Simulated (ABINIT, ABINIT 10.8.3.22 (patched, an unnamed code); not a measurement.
**BaLiF3 (Pm-3m): G0W0 with ABINIT, start to end**

How does a plane-wave GW calculation on BaLiF3 (Pm-3m) run from the first input to the gap?

Program: ABINIT 10.8.3.22 (patched build). Level of theory: LDA and many-body steps on it, plane waves. Results are calculated unless marked as measured.

### Step 1. The starting structure

Symmetry: Pm-3m, No. 221, cubic system. The conventional cell has a = 3.989 Å, b = 3.989 Å, c = 3.989 Å, α = 90.00°, β = 90.00°, γ = 90.00°. Nearest to Ba lie 12 F at 2.82 Å. Li has 6 F at 1.99 Å nearest. F has 2 Li at 1.99 Å and 4 Ba at 2.82 Å nearest. Farther neighbours and most contacts between anions are not listed.

The cell and positions are those that the Materials Project relaxed with its own functionals (PBE, PBE+U or r2SCAN), kept fixed. Spin-orbit coupling is left out unless a step names it.

### Step 2. Ground state

This step: ABINIT 10.8.3.22 (patched build); DFT, LDA, plane waves, norm-conserving pseudopotentials.

The ground-state density comes first.

The input, run.abi:

```
acell 3*1.0 Angstrom
rprim 
  3.988581640000 0.000000000000 0.000000000000
  0.000000000000 3.988581640000 0.000000000000
  0.000000000000 0.000000000000 3.988581640000
ntypat 3
znucl 56 3 9
natom 5
typat 1 2 3 3 3
xred 
  0.000000000000 0.000000000000 0.000000000000
  0.500000000000 0.500000000000 0.500000000000
  0.000000000000 0.500000000000 0.500000000000
  0.500000000000 0.500000000000 0.000000000000
  0.500000000000 0.000000000000 0.500000000000
pp_dirpath "pseudos"
pseudos "Ba.upf, Li.upf, F.upf"
ecut 36
ngkpt 6 6 6
nshiftk 1
shiftk 0 0 0
kptopt 1
chksymbreak 0
nband 23
occopt 1
tolvrs 1e-10
nstep 60
prtwf 0
optforces 0
optstress 0
indata_prefix "in"
outdata_prefix "out"
tmpdata_prefix "tmp"
```

On the command line:

```console
$ abinit run.abi > log
```

Numbers of over 12 decimals in the logs are rounded to 6 here.

The program printed:

```text
.Version 10.8.3.22 of ABINIT. v10.8.2 released Aug 2026.

 Symmetries : space group Pm -3 m (#221); Bravais cP (primitive cubic)
================================================================================
 Values of the parameters that define the memory need of the present run
     intxc =       0    ionmov =       0      iscf =       7    lmnmax =       6
     lnmax =       6     mgfft =      45  mpssoang =       3    mqgrid =    3001
     natom =       5  nloc_mem =       1    nspden =       1   nspinor =       1
    nsppol =       1      nsym =      48    n1xccc =    2501    ntypat =       3
    occopt =       1   xclevel =       1
-    mband =          23        mffmem =           1         mkmem =          20
       mpw =        4452          nfft =       91125          nkpt =          20
================================================================================
  Rough estimation (10% accuracy) of disk space for files :
================================================================================

--------------------------------------------------------------------------------
------------- Echo of variables that govern the present computation ------------
--------------------------------------------------------------------------------
 -outvars: echo values of preprocessed input variables --------
            acell      1.8897261259E+00  1.8897261259E+00  1.8897261259E+00 Bohr

      chksymbreak           0
             ecut      3.60000000E+01 Hartree
-          fftalg         112

              ixc       -1012
              kpt      0.00000000E+00  0.00000000E+00  0.00000000E+00
                       1.66666667E-01  0.00000000E+00  0.00000000E+00
                       3.33333333E-01  0.00000000E+00  0.00000000E+00
                       5.00000000E-01  0.00000000E+00  0.00000000E+00
                       1.66666667E-01  1.66666667E-01  0.00000000E+00
                       3.33333333E-01  1.66666667E-01  0.00000000E+00
                       5.00000000E-01  1.66666667E-01  0.00000000E+00
                       3.33333333E-01  3.33333333E-01  0.00000000E+00
                       5.00000000E-01  3.33333333E-01  0.00000000E+00
   [... 9 further rows ...]
                       5.00000000E-01  5.00000000E-01  3.33333333E-01
                       5.00000000E-01  5.00000000E-01  5.00000000E-01
         kptrlatt        6    0    0      0    6    0      0    0    6
          kptrlen      4.52239616E+01
P           mkmem          20
            natom           5
            nband          23
            ngfft          45      45      45
             nkpt          20
            nstep          60
             nsym          48
           ntypat           3
              occ      2.000000  2.000000  2.000000  2.000000  2.000000  2.000000
                       2.000000  2.000000  2.000000  2.000000  2.000000  2.000000
                       2.000000  2.000000  2.000000  2.000000  2.000000  0.000000
                       0.000000  0.000000  0.000000  0.000000  0.000000
        optforces           0
        optstress           0
            prtwf           0
            rprim      3.9885816400E+00  0.0000000000E+00  0.0000000000E+00
[...]
spgroup         221

           tolvrs      1.00000000E-10

             xred      0.0000000000E+00  0.0000000000E+00  0.0000000000E+00
[...]
znucl       56.00000    3.00000    9.00000

================================================================================

 chkinp: Checking input parameters for consistency.

================================================================================
== DATASET  1 ==================================================================
-   mpi_nproc: 1, omp_nthreads: -1 (-1 if OMP is not activated)

--- !DatasetInfo
iteration_state: {dtset: 1, }
dimensions: {natom: 5, nkpt: 20, mband: 23, nsppol: 1, nspinor: 1, nspden: 1, mpw: 4452, }
cutoff_energies: {ecut:  36.0, pawecutdg:  -1.0, }
electrons: {nelect:   3.40000000E+01, charge:   0.00000000E+00, occopt:   1.00000000E+00, tsmear:   1.00000000E-02, }

 Real(R)+Recip(G) space primitive vectors, cartesian coordinates (Bohr,Bohr^-1):
 R(1)=  7.5373269  0.0000000  0.0000000  G(1)=  0.1326730  0.0000000  0.0000000
 R(2)=  0.0000000  7.5373269  0.0000000  G(2)=  0.0000000  0.1326730  0.0000000
 R(3)=  0.0000000  0.0000000  7.5373269  G(3)=  0.0000000  0.0000000  0.1326730
 Unit cell volume ucvol=  4.2820532E+02 bohr^3
 Angles (23,13,12)=  9.00000000E+01  9.00000000E+01  9.00000000E+01 degrees

 getcut: wavevector=  0.0000  0.0000  0.0000  ngfft=  45  45  45
         ecut(hartree)=     36.000   => boxcut(ratio)=   2.16132

--- Pseudopotential description ------------------------------------------------
- Ba Generated using ONCVPSP code by D. R. Hamann
- 56.00000  10.00000  180309                  znucl, zion, pspdat
12 -1012 2 -1 1912                            pspcod,pspxc,lmax,lloc,mmax
     nproj     2     2     2
  pspatm : epsatm=   25.95172157
         --- l  ekb(1:nproj) -->
[...]
pspatm: atomic psp has been read  and splines computed

- Li Generated using ONCVPSP code by D. R. Hamann
-  3.00000   3.00000  180309                  znucl, zion, pspdat
12 -1012 1 -1 1944                            pspcod,pspxc,lmax,lloc,mmax
     nproj     2     2     0
  pspatm : epsatm=    2.61415252
         --- l  ekb(1:nproj) -->
[...]
pspatm: atomic psp has been read  and splines computed

- F Generated using ONCVPSP code by D. R. Hamann
-  9.00000   7.00000  201202                  znucl, zion, pspdat
12 -1012 2 -1 824                             pspcod,pspxc,lmax,lloc,mmax
     nproj     2     2     1
  pspatm : epsatm=    4.94580260
         --- l  ekb(1:nproj) -->
[...]
2   -2.364936
 pspatm: atomic psp has been read  and splines computed

   1.47571158E+03                                ecore*ucvol(ha*bohr**3)
--------------------------------------------------------------------------------

_setup2: Arith. and geom. avg. npw (full set) are    4418.495    4418.462

================================================================================

--- !BeginCycle
iteration_state: {dtset: 1, }
solver: {iscf: 7, nstep: 60, nline: 4, wfoptalg: 0, }
tolerances: {tolvrs: 1.00E-10, }

     iter   Etot(hartree)      deltaE(h)  residm     vres2
 ETOT  1  -109.22402113057    -1.092E+02 1.272E-01 5.831E+02
 ETOT  2  -109.27786513155    -5.384E-02 9.620E-03 3.371E+02
 ETOT  3  -109.41104291568    -1.332E-01 3.054E-03 2.973E+01
 ETOT  4  -109.41667892324    -5.636E-03 8.824E-04 2.769E-01
 ETOT  5  -109.41674791018    -6.899E-05 3.959E-03 3.542E-03
 ETOT  6  -109.41674809765    -1.875E-07 4.415E-03 5.670E-05
 ETOT  7  -109.41674811758    -1.993E-08 1.093E-03 5.200E-07
 ETOT  8  -109.41674811763    -5.276E-11 2.871E-04 9.391E-09
 ETOT  9  -109.41674811764    -4.448E-12 4.859E-05 7.397E-10
 ETOT 10  -109.41674811763     7.390E-12 2.774E-05 4.723E-13

 At SCF step   10       vres2   =  4.72E-13 < tolvrs=  1.00E-10 =>converged.

--- !ResultsGS
iteration_state: {dtset: 1, }
comment   : Summary of ground state results
lattice_vectors:
- [  7.5373269,   0.0000000,   0.0000000, ]
- [  0.0000000,   7.5373269,   0.0000000, ]
- [  0.0000000,   0.0000000,   7.5373269, ]
lattice_lengths: [   7.53733,    7.53733,    7.53733, ]
lattice_angles: [ 90.000,  90.000,  90.000, ] # degrees, (23, 13, 12)
lattice_volume:   4.2820532E+02
convergence: {deltae:  7.390E-12, res2:  4.723E-13, residm:  2.774E-05, diffor:  0.000E+00, }
etotal    :  -1.09416748E+02
entropy   :   0.00000000E+00
fermie    :   6.57595701E-02
cartesian_stress_tensor: null
pressure_GPa: null
xred      :
- [  0.0000E+00,   0.0000E+00,   0.0000E+00, Ba]
- [  5.0000E-01,   5.0000E-01,   5.0000E-01, Li]
- [  0.0000E+00,   5.0000E-01,   5.0000E-01,  F]
- [  5.0000E-01,   5.0000E-01,   0.0000E+00,  F]
- [  5.0000E-01,   0.0000E+00,   5.0000E-01,  F]
cartesian_forces: null
force_length_stats: {min: null, max: null, mean: null, }

 Integrated electronic density in atomic spheres:
 ------------------------------------------------
 Atom  Sphere_radius  Integrated_density
[...]
================================================================================

 ----iterations are completed or convergence reached----

 Mean square residual over all n,k,spin=   14.396E-08; max=  27.745E-06
 reduced coordinates (array xred) for    5 atoms
       0.000000000000      0.000000000000      0.000000000000
       0.500000000000      0.500000000000      0.500000000000
       0.000000000000      0.500000000000      0.500000000000
       0.500000000000      0.500000000000      0.000000000000
       0.500000000000      0.000000000000      0.500000000000
 rms dE/dt=  0.0000E+00; max dE/dt=  0.0000E+00; dE/dt below (all hartree)
    1       0.000000000000      0.000000000000      0.000000000000
    2       0.000000000000      0.000000000000      0.000000000000
    3       0.000000000000      0.000000000000      0.000000000000
    4       0.000000000000      0.000000000000      0.000000000000
    5       0.000000000000      0.000000000000      0.000000000000

 cartesian coordinates (angstrom) at end:
    1      0.000000     0.000000     0.000000
    2      1.994291     1.994291     1.994291
    3      0.000000     1.994291     1.994291
    4      1.994291     1.994291     0.000000
    5      1.994291     0.000000     1.994291
 length scales=  1.889726125908  1.889726125908  1.889726125908 bohr
              =  1.000000000000  1.000000000000  1.000000000000 angstroms
 prteigrs : about to open file out_EIG
 Fermi (or HOMO) energy (hartree) =   0.06576   Average Vxc (hartree)=  -0.40083
 Eigenvalues (hartree) for nkpt=  20  k points:
 kpt#   1, nband= 23, wtk=  0.00463, kpt=  0.0000  0.0000  0.0000 (reduced coord)
  -1.38804   -0.79605   -0.63903   -0.62414   -0.62414   -0.24284   -0.24284   -0.24284
  -0.00421   -0.00421   -0.00421    0.03489    0.03489    0.03489    0.06576    0.06576
   0.06576    0.30648    0.30648    0.35625    0.42839    0.42839    0.42839
 prteigrs : prtvol=0 or 1, do not print more k-points.

--- !EnergyTerms
iteration_state     : {dtset: 1, }
comment             : Components of total free energy in Hartree
kinetic             :  6.01648665057845E+01
hartree             :  2.52569011033207E+01
xc                  : -2.46028405898498E+01
Ewald energy        : -7.97678121165285E+01
psp_core            :  3.44627101181395E+00
local_psp           : -8.47854453011055E+01
non_local_psp       : -9.12868873106594E+00
total_energy        : -1.09416748117631E+02
total_energy_eV     : -2.97738139480806E+03
band_energy         : -9.14774068356855E+00

== END DATASET(S) ==============================================================
================================================================================

 -outvars: echo values of variables after computation  --------
           etotal     -1.0941674812E+02
            nband          23
             nkpt          20
          spgroup         221
 [... the other variables as echoed above ...]

 Calculation completed.
```

Elapsed: 66 s, on 1 MPI rank of Arm Neoverse V1, shared host; peak memory 0.1 GiB.

Numbers from this step:

- total energy: -2977.3814 eV
- gap: 6.550 eV
- k of the valence top: 0, 0, 0
- k of the conduction bottom: 0, 0, 0
- least direct gap: 6.550 eV

The gap is direct, at Γ.

[end of part 1 of 3]

[Paths, hosts, dates, memory and timing lines, banners, echoed tables and standing remarks are left out of the program output.]

[Logs are printed without paths, hosts, clocks, repeated set-up lines and the standing remarks that a program may print on its own settings, such as how far it seeks lower states.]

[Runs of the session that timed out or met a known fault of the program may be left out.]

[Hosts, paths, dates, database ids (printed as entryN), source tags and the programs' standing remarks are cut or masked in the printed files.]

[G0W0 gaps are taken among the corrected bands and points alone; a level outside them can change the order at an edge.]

[Where the unnamed code stands beside ABINIT at settings called matched, ABINIT's density can come from a denser mesh and the files from another edition; pairs whose starting gaps differed by over 0.03 eV were left out, so agreement reads better than it is.]
